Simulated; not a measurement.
```cif
data_au
_symmetry_space_group_name_H-M 'Fm-3m'
_symmetry_Int_Tables_number 225
_cell_length_a 4.0832
_cell_length_b 4.0832
_cell_length_c 4.0832
_cell_angle_alpha 90.000
_cell_angle_beta 90.000
_cell_angle_gamma 90.000
_cell_volume 68.08
loop_
_atom_site_label
_atom_site_type_symbol
_atom_site_symmetry_multiplicity
_atom_site_Wyckoff_symbol
_atom_site_fract_x
_atom_site_fract_y
_atom_site_fract_z
_atom_site_occupancy
Au1 Au 4 a 0.00000 0.00000 0.00000 1
_calc_subject 'The energy per atom of Au (fcc)'
_calc_method 'plane-wave PAW DFT, PBEsol; relaxation of a reference phase for chemical potentials; PAW set soft_1'
_calc_program 'unnamed code'
_calc_settings 'cutoff 420 eV, 16×16×16 k-mesh, smearing width 0.05 eV, PAW set soft 1'
_calc_cost '1 run, 1.4 s in all on 8 threads of Arm Neoverse V1, shared host (the runs of this entry)'
_calc_volume_per_atom_start_and_end '16.96 and 17.02 Å³'
_calc_cell_vectors_at_the_end_lengths '2.887, 2.887, 2.887 Å'
```

[Logs are printed without paths, hosts, clocks, repeated set-up lines and the standing remarks that a program may print on its own settings, such as how far it seeks lower states.]

[Hosts, paths, dates, database ids (printed as entryN), source tags and the programs' standing remarks are cut or masked in the printed files.]
